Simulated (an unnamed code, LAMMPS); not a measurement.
## Mg2+ triflate in trimethyl phosphate and diglyme at 340 K (131 atoms): a reference run and its variants

Density of this cell: 1.22 g/cm³. The cell holds 131 atoms: 26 C, 28 O, 64 H, 4 P, 2 S, 6 F and 1 Mg. Its edges and angles: a = 11.605 Å, b = 11.605 Å, c = 11.605 Å, α = 90.0°, β = 90.0°, γ = 90.0°. 4 trimethyl phosphate, 2 diglyme, 1 Mg2+, 2 triflate placed at random, at 1.22 g/cm³; overlaps pushed apart, then 10 ps at 550 K with divalent ions of Li, Roberts, Chakravorty and Merz (J. Chem. Theory Comput. 9, 2733 (2013)); MMFF94 bonds, angles, torsions, charges and radii (Halgren, J. Comput. Chem. 17, 490 (1996)) in harmonic and 12-6 forms; charges of ions scaled by 0.8. Snapshot after 30 ps at 340 K and fixed volume.

Geometry: as built.

Reference run: Kohn-Sham DFT, PBE+D3(BJ), PAW (set soft_2), plane waves (unnamed code), cutoff 420 eV, Γ point, fixed occupations.

| Quantity | Value |
| --- | --- |
| r.m.s. force component | 0.9835 eV/Å |
| pressure | 1.018 GPa |
| gap (highest filled to lowest empty level) | 4.413 eV |
| SCF cycles | 11 |
| time | 12 s on 8 threads of AMD EPYC 7R43, shared host |

Variants, in no order:
A. functional LDA (no dispersion)
B. k-mesh 2×2×2
C. cutoff 600 eV

Q: Order the variants from the smallest to the largest r.m.s. change of the forces.

B, C, A.

```
                          variant  Δ force, r.m.s. (meV/Å)  share of r.m.s. force (%)
                  B. k-mesh 2×2×2                     1.46                      0.148
                 C. cutoff 600 eV                     4.70                      0.478
A. functional LDA (no dispersion)                      310                       31.5
```

[Logs are printed without paths, hosts, clocks, repeated set-up lines and the standing remarks that a program may print on its own settings, such as how far it seeks lower states.]

[Hosts, paths, dates, database ids (printed as entryN), source tags and the programs' standing remarks are cut or masked in the printed files.]

[The MMFF94 radii named for the starting cell were scaled by 0.96; in molecules described by MMFF94, hydrogen bound to N, O or S took a small fixed 12-6 site in their place.]
